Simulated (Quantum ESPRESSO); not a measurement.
# PbF2 (Fluorocronite): converging a phonon run, part 3 of 4

Which settings are enough for the phonons of PbF2 (Fluorocronite)?

Quantum ESPRESSO 7.5; DFT LDA, scalar-relativistic, plane waves, PseudoDojo norm-conserving pseudopotentials.

So far. Step 6 (Modes with the sum rule): The rule moves no optical mode by more than 0.1 cm⁻¹. Step 7 (The LO-TO splitting (1 0 0)): The field moves one mode, from 131 to 334 cm⁻¹; the others stay. The relaxed cell has a = 5.811 Å (conventional setting).

The database entry behind the starting cell differs from later determinations by our own check (0.1 to 0.3 % short, probably kX units), so it need not match the best structure at ambient conditions.

## Step 9: Zone-centre response, k mesh 2×2×2

It starts from a fresh copy of the ground state of step 8.

Contents of ph.in:

```
phonons
&inputph
   prefix = 'x'
   outdir = './tmp'
   fildyn = 's.dyn'
   tr2_ph = 1.0d-18
   epsil = .true.
/
0.000000000000 0.000000000000 0.000000000000
```

Launch:

```
OMP_NUM_THREADS=1 mpirun -n 4 ph.x -nk 2 -in ph.in > ph.out
```

The program printed:

```text
[banners, grids, parts of the stress and lines that vanish by symmetry left out]
[banner, memory and clock lines left out]
Program PHONON v.7.5

[...]
Exchange-correlation= PW
                           (   1   4   0   0   0   0   0)
[...]
kinetic-energy cut-off    =      84.0000  Ry
     charge density cut-off    =     336.0000  Ry
     convergence threshold     =      1.0E-18
[...]
Exchange-correlation= PW
                           (   1   4   0   0   0   0   0)
[...]
q = (   0.0000000   0.0000000   0.0000000 )
     49 Sym.Ops. (with q -> -q+G )
     G cutoff = 1026.3313  (  17168 G-vectors)     FFT grid: ( 45, 45, 45)
     number of k points=     3
[...]
Mode symmetry, O_h (m-3m)  point group:
[...]
Dielectric constant
[...]
End of electric fields calculation
          Dielectric constant in cartesian axis
          (       3.876662362       0.000000000       0.000000000 )
[...]
Effective charges Sum: Mean:       -0.34143
[...]
Effective charges (d Force / dE) in cartesian axis with asr applied:
           atom    1  Pb    Mean Z*:        3.24699
[...]
atom    2  F     Mean Z*:       -1.62349
[...]
atom    3  F     Mean Z*:       -1.62349
[...]
q = (    0.000000000   0.000000000   0.000000000 )
[...]
freq (    1) =      -0.034681 [THz] =      -1.156822 [cm-1]
     freq (    2) =      -0.034681 [THz] =      -1.156822 [cm-1]
     freq (    3) =      -0.034681 [THz] =      -1.156822 [cm-1]
     freq (    4) =       3.261485 [THz] =     108.791444 [cm-1]
     freq (    5) =       3.261485 [THz] =     108.791444 [cm-1]
     freq (    6) =       3.261485 [THz] =     108.791444 [cm-1]
     freq (    7) =       8.172305 [THz] =     272.598763 [cm-1]
     freq (    8) =       8.172305 [THz] =     272.598763 [cm-1]
     freq (    9) =       8.172305 [THz] =     272.598763 [cm-1]
[...]
Mode symmetry, O_h (m-3m)  point group:
     freq (   1-   3) =         -1.2  [cm-1]   --> T_1u G_15  G_4- I
     freq (   4-   6) =        108.8  [cm-1]   --> T_1u G_15  G_4- I
     freq (   7-   9) =        272.6  [cm-1]   --> T_2g G_25' G_5+ R
```

Elapsed: 56 s, on 4 MPI ranks of Arm Neoverse V1, shared host; 3.7 min of CPU time.

## Step 10: Self-consistent run for the response, k mesh 3×3×3

Contents of scf.in:

```
&control
   calculation = 'scf'
   prefix = 'x'
   outdir = './tmp'
   pseudo_dir = './pseudo'
   tprnfor = .true.
   tstress = .true.
/
&system
   ibrav = 2
   celldm(1) = 10.98130646
   nat = 3
   ntyp = 2
   ecutwfc = 84.0
   occupations = 'fixed'
   nbnd = 16
/
&electrons
   conv_thr = 1.0d-12
   mixing_beta = 0.7
   electron_maxstep = 100
/
ATOMIC_SPECIES
 Pb    207.2000  Pb.upf
 F      18.9984  F.upf
ATOMIC_POSITIONS crystal
 Pb     0.000000000   0.000000000   0.000000000
 F      0.750000000   0.750000000   0.750000000
 F      0.250000000   0.250000000   0.250000000
K_POINTS automatic
 3 3 3 0 0 0
```

Launch:

```
OMP_NUM_THREADS=1 mpirun -n 4 pw.x -nk 4 -in scf.in > scf.out
```

The program printed:

```text
[banners, grids, parts of the stress and lines that vanish by symmetry left out]
[banner, memory and clock lines left out]
Program PWSCF v.7.5

[...]
kinetic-energy cutoff     =      84.0000  Ry
     charge density cutoff     =     336.0000  Ry
     scf convergence threshold =      1.0E-12
[...]
Exchange-correlation= SLA  PW   NOGX NOGC
                           (   1   4   0   0   0   0   0)
[...]
48 Sym. Ops., with inversion, found
[...]
number of k points=     4
[...]
End of self-consistent calculation
[...]
highest occupied, lowest unoccupied level (ev):     5.7391   10.2033
!    total energy              =    -239.00138321 Ry
[...]
convergence has been achieved in  14 iterations
[...]
atom    1 type  1   force =    -0.00000000   -0.00000000   -0.00000000
     atom    2 type  2   force =     0.00000000    0.00000000    0.00000000
     atom    3 type  2   force =     0.00000000    0.00000000    0.00000000
     Total force =     0.000000     Total SCF correction =     0.000000
[...]
total   stress  (Ry/bohr**3)                   (kbar)     P=       -0.02
[...]
XML data file, charge density, pseudopotentials, collected wavefunctions
```

Wall time 2.8 s (4 MPI ranks).

## Step 11: Zone-centre response, k mesh 3×3×3

It starts from a fresh copy of the ground state of step 10.

ph.in is that of step 9.

Launch:

```
OMP_NUM_THREADS=1 mpirun -n 4 ph.x -nk 4 -in ph.in > ph.out
```

The program printed:

```text
[banners, grids, parts of the stress and lines that vanish by symmetry left out]
[banner, memory and clock lines left out]
Program PHONON v.7.5

[...]
Exchange-correlation= PW
                           (   1   4   0   0   0   0   0)
[...]
kinetic-energy cut-off    =      84.0000  Ry
     charge density cut-off    =     336.0000  Ry
     convergence threshold     =      1.0E-18
[...]
Exchange-correlation= PW
                           (   1   4   0   0   0   0   0)
[...]
q = (   0.0000000   0.0000000   0.0000000 )
     49 Sym.Ops. (with q -> -q+G )
     G cutoff = 1026.3313  (  34333 G-vectors)     FFT grid: ( 45, 45, 45)
     number of k points=     4
[...]
Mode symmetry, O_h (m-3m)  point group:
[...]
Dielectric constant
[...]
End of electric fields calculation
          Dielectric constant in cartesian axis
          (       3.428779276      -0.000000000      -0.000000000 )
[...]
Effective charges Sum: Mean:        0.00450
[...]
Effective charges (d Force / dE) in cartesian axis with asr applied:
           atom    1  Pb    Mean Z*:        3.24582
[...]
atom    2  F     Mean Z*:       -1.62291
[...]
atom    3  F     Mean Z*:       -1.62291
[...]
q = (    0.000000000   0.000000000   0.000000000 )
[...]
freq (    1) =      -0.019792 [THz] =      -0.660185 [cm-1]
     freq (    2) =      -0.019792 [THz] =      -0.660185 [cm-1]
     freq (    3) =      -0.019792 [THz] =      -0.660185 [cm-1]
     freq (    4) =       3.909507 [THz] =     130.407113 [cm-1]
     freq (    5) =       3.909507 [THz] =     130.407113 [cm-1]
     freq (    6) =       3.909507 [THz] =     130.407113 [cm-1]
     freq (    7) =       7.801011 [THz] =     260.213715 [cm-1]
     freq (    8) =       7.801011 [THz] =     260.213715 [cm-1]
     freq (    9) =       7.801011 [THz] =     260.213715 [cm-1]
[...]
Mode symmetry, O_h (m-3m)  point group:
     freq (   1-   3) =         -0.7  [cm-1]   --> T_1u G_15  G_4- I
     freq (   4-   6) =        130.4  [cm-1]   --> T_1u G_15  G_4- I
     freq (   7-   9) =        260.2  [cm-1]   --> T_2g G_25' G_5+ R
```

Elapsed: 57 s, on 4 MPI ranks; 3.8 min of CPU time.

## Step 12: Ground state, k mesh 4×4×4

Edit scf.in of step 10 so:

```diff
@@ -30,2 +30,2 @@
 K_POINTS automatic
- 3 3 3 0 0 0
+ 4 4 4 0 0 0
```

Launch:

```
OMP_NUM_THREADS=1 mpirun -n 4 pw.x -nk 4 -in scf.in > scf.out
```

The program printed:

```text
[banners, grids, parts of the stress and lines that vanish by symmetry left out]
[banner, memory and clock lines left out]
Program PWSCF v.7.5

[...]
kinetic-energy cutoff     =      84.0000  Ry
     charge density cutoff     =     336.0000  Ry
     scf convergence threshold =      1.0E-12
[...]
Exchange-correlation= SLA  PW   NOGX NOGC
                           (   1   4   0   0   0   0   0)
[...]
48 Sym. Ops., with inversion, found
[...]
number of k points=     8
[...]
End of self-consistent calculation
[...]
highest occupied, lowest unoccupied level (ev):     5.7715   10.0244
!    total energy              =    -239.00145090 Ry
[...]
convergence has been achieved in  14 iterations
[...]
atom    1 type  1   force =     0.00000000    0.00000000    0.00000000
     atom    2 type  2   force =    -0.00000000   -0.00000000    0.00000000
     atom    3 type  2   force =     0.00000000    0.00000000    0.00000000
     Total force =     0.000000     Total SCF correction =     0.000000
[...]
total   stress  (Ry/bohr**3)                   (kbar)     P=       -0.04
[...]
XML data file, charge density, pseudopotentials, collected wavefunctions
```

Run time: 4.5 s. Hardware: 4 MPI ranks.

## Step 13: Zone-centre response, k mesh 4×4×4

It starts from a fresh copy of the ground state of step 12.

ph.in is that of step 11.

Launch:

```
OMP_NUM_THREADS=1 mpirun -n 4 ph.x -nk 4 -in ph.in > ph.out
```

The program printed:

```text
[banners, grids, parts of the stress and lines that vanish by symmetry left out]
[banner, memory and clock lines left out]
Program PHONON v.7.5

[...]
Exchange-correlation= PW
                           (   1   4   0   0   0   0   0)
[...]
kinetic-energy cut-off    =      84.0000  Ry
     charge density cut-off    =     336.0000  Ry
     convergence threshold     =      1.0E-18
[...]
Exchange-correlation= PW
                           (   1   4   0   0   0   0   0)
[...]
q = (   0.0000000   0.0000000   0.0000000 )
     49 Sym.Ops. (with q -> -q+G )
     G cutoff = 1026.3313  (  34333 G-vectors)     FFT grid: ( 45, 45, 45)
     number of k points=     8
[...]
Mode symmetry, O_h (m-3m)  point group:
[...]
Dielectric constant
[...]
End of electric fields calculation
          Dielectric constant in cartesian axis
          (       3.450595091      -0.000000000      -0.000000000 )
[...]
Effective charges Sum: Mean:       -0.00023
[...]
Effective charges (d Force / dE) in cartesian axis with asr applied:
           atom    1  Pb    Mean Z*:        3.22792
[...]
atom    2  F     Mean Z*:       -1.61396
[...]
atom    3  F     Mean Z*:       -1.61396
[...]
q = (    0.000000000   0.000000000   0.000000000 )
[...]
freq (    1) =      -0.036395 [THz] =      -1.214017 [cm-1]
     freq (    2) =      -0.036395 [THz] =      -1.214017 [cm-1]
     freq (    3) =      -0.036395 [THz] =      -1.214017 [cm-1]
     freq (    4) =       3.931901 [THz] =     131.154096 [cm-1]
     freq (    5) =       3.931901 [THz] =     131.154096 [cm-1]
     freq (    6) =       3.931901 [THz] =     131.154096 [cm-1]
     freq (    7) =       7.851532 [THz] =     261.898933 [cm-1]
     freq (    8) =       7.851532 [THz] =     261.898933 [cm-1]
     freq (    9) =       7.851532 [THz] =     261.898933 [cm-1]
[...]
Mode symmetry, O_h (m-3m)  point group:
     freq (   1-   3) =         -1.2  [cm-1]   --> T_1u G_15  G_4- I
     freq (   4-   6) =        131.2  [cm-1]   --> T_1u G_15  G_4- I
     freq (   7-   9) =        261.9  [cm-1]   --> T_2g G_25' G_5+ R
```

Run time: 1.8 min. Hardware: 4 MPI ranks; 7.1 min of CPU time.

## Step 14: Ground state, k mesh 6×6×6

Edit scf.in of step 12 so:

```diff
@@ -30,2 +30,2 @@
 K_POINTS automatic
- 4 4 4 0 0 0
+ 6 6 6 0 0 0
```

Launch:

```
OMP_NUM_THREADS=1 mpirun -n 4 pw.x -nk 4 -in scf.in > scf.out
```

The program printed:

```text
[banners, grids, parts of the stress and lines that vanish by symmetry left out]
[banner, memory and clock lines left out]
Program PWSCF v.7.5

[...]
kinetic-energy cutoff     =      84.0000  Ry
     charge density cutoff     =     336.0000  Ry
     scf convergence threshold =      1.0E-12
[...]
Exchange-correlation= SLA  PW   NOGX NOGC
                           (   1   4   0   0   0   0   0)
[...]
48 Sym. Ops., with inversion, found
[...]
number of k points=    16
[...]
End of self-consistent calculation
[...]
highest occupied, lowest unoccupied level (ev):     5.7411   10.0244
!    total energy              =    -239.00146677 Ry
[...]
convergence has been achieved in  14 iterations
[...]
atom    1 type  1   force =    -0.00000000   -0.00000000    0.00000000
     atom    2 type  2   force =    -0.00000000   -0.00000000    0.00000000
     atom    3 type  2   force =     0.00000000    0.00000000   -0.00000000
     Total force =     0.000000     Total SCF correction =     0.000000
[...]
total   stress  (Ry/bohr**3)                   (kbar)     P=       -0.06
[...]
XML data file, charge density, pseudopotentials, collected wavefunctions
```

The job ended after 8 s (4 MPI ranks).

## Step 15: Linear response at Γ, k mesh 6×6×6

It starts from a fresh copy of the ground state of step 14.

ph.in is that of step 13.

Launch:

```
OMP_NUM_THREADS=1 mpirun -n 4 ph.x -nk 4 -in ph.in > ph.out
```

The program printed:

```text
[banners, grids, parts of the stress and lines that vanish by symmetry left out]
[banner, memory and clock lines left out]
Program PHONON v.7.5

[...]
Exchange-correlation= PW
                           (   1   4   0   0   0   0   0)
[...]
kinetic-energy cut-off    =      84.0000  Ry
     charge density cut-off    =     336.0000  Ry
     convergence threshold     =      1.0E-18
[...]
Exchange-correlation= PW
                           (   1   4   0   0   0   0   0)
[...]
q = (   0.0000000   0.0000000   0.0000000 )
     49 Sym.Ops. (with q -> -q+G )
     G cutoff = 1026.3313  (  34333 G-vectors)     FFT grid: ( 45, 45, 45)
     number of k points=    16
[...]
Mode symmetry, O_h (m-3m)  point group:
[...]
Dielectric constant
[...]
End of electric fields calculation
          Dielectric constant in cartesian axis
          (       3.444114300       0.000000000       0.000000000 )
[...]
Effective charges Sum: Mean:        0.00100
[...]
Effective charges (d Force / dE) in cartesian axis with asr applied:
           atom    1  Pb    Mean Z*:        3.22658
[...]
atom    2  F     Mean Z*:       -1.61329
[...]
atom    3  F     Mean Z*:       -1.61329
[...]
q = (    0.000000000   0.000000000   0.000000000 )
[...]
freq (    1) =      -0.029012 [THz] =      -0.967749 [cm-1]
     freq (    2) =      -0.029012 [THz] =      -0.967749 [cm-1]
     freq (    3) =      -0.029012 [THz] =      -0.967749 [cm-1]
     freq (    4) =       3.935056 [THz] =     131.259326 [cm-1]
     freq (    5) =       3.935056 [THz] =     131.259326 [cm-1]
     freq (    6) =       3.935056 [THz] =     131.259326 [cm-1]
     freq (    7) =       7.848266 [THz] =     261.789989 [cm-1]
     freq (    8) =       7.848266 [THz] =     261.789989 [cm-1]
     freq (    9) =       7.848266 [THz] =     261.789989 [cm-1]
[...]
Mode symmetry, O_h (m-3m)  point group:
     freq (   1-   3) =         -1.0  [cm-1]   --> T_1u G_15  G_4- I
     freq (   4-   6) =        131.3  [cm-1]   --> T_1u G_15  G_4- I
     freq (   7-   9) =        261.8  [cm-1]   --> T_2g G_25' G_5+ R
```

The job ended after 3.3 min (4 MPI ranks).

## Step 16: Linear response at Γ, k mesh 8×8×8

It starts from a fresh copy of the ground state of step 4.

ph.in is that of step 15.

The program printed:

```text
[banners, grids, parts of the stress and lines that vanish by symmetry left out]
[banner, memory and clock lines left out]
Program PHONON v.7.5

[...]
Exchange-correlation= PW
                           (   1   4   0   0   0   0   0)
[...]
kinetic-energy cut-off    =      84.0000  Ry
     charge density cut-off    =     336.0000  Ry
     convergence threshold     =      1.0E-18
[...]
Exchange-correlation= PW
                           (   1   4   0   0   0   0   0)
[...]
q = (   0.0000000   0.0000000   0.0000000 )
     49 Sym.Ops. (with q -> -q+G )
     G cutoff = 1026.3313  (  34333 G-vectors)     FFT grid: ( 45, 45, 45)
     number of k points=    29
[...]
Mode symmetry, O_h (m-3m)  point group:
[...]
Dielectric constant
[...]
End of electric fields calculation
          Dielectric constant in cartesian axis
          (       3.444144047       0.000000000       0.000000000 )
[...]
Effective charges Sum: Mean:        0.00051
[...]
Effective charges (d Force / dE) in cartesian axis with asr applied:
           atom    1  Pb    Mean Z*:        3.22635
[...]
atom    2  F     Mean Z*:       -1.61317
[...]
atom    3  F     Mean Z*:       -1.61317
[...]
q = (    0.000000000   0.000000000   0.000000000 )
[...]
freq (    1) =      -0.021145 [THz] =      -0.705337 [cm-1]
     freq (    2) =      -0.021145 [THz] =      -0.705337 [cm-1]
     freq (    3) =      -0.021145 [THz] =      -0.705337 [cm-1]
     freq (    4) =       3.935763 [THz] =     131.282936 [cm-1]
     freq (    5) =       3.935763 [THz] =     131.282936 [cm-1]
     freq (    6) =       3.935763 [THz] =     131.282936 [cm-1]
     freq (    7) =       7.848642 [THz] =     261.802512 [cm-1]
     freq (    8) =       7.848642 [THz] =     261.802512 [cm-1]
     freq (    9) =       7.848642 [THz] =     261.802512 [cm-1]
[...]
Mode symmetry, O_h (m-3m)  point group:
     freq (   1-   3) =         -0.7  [cm-1]   --> T_1u G_15  G_4- I
     freq (   4-   6) =        131.3  [cm-1]   --> T_1u G_15  G_4- I
     freq (   7-   9) =        261.8  [cm-1]   --> T_2g G_25' G_5+ R
```

The job ended after 6.2 min (4 MPI ranks; 25 min of CPU time).

The highest optical mode without the LO-TO term lies at 261.8 cm⁻¹, +0.0 from the run before, and the lowest at 131.3 cm⁻¹.

(Part 3 of 4 ends here.)

[Host names and launcher messages were left out of these logs when they were recorded.]

[Logs are printed without paths, hosts, clocks, repeated set-up lines and the standing remarks that a program may print on its own settings, such as how far it seeks lower states.]

[Hosts, paths, dates, database ids (printed as entryN), source tags and the programs' standing remarks are cut or masked in the printed files.]
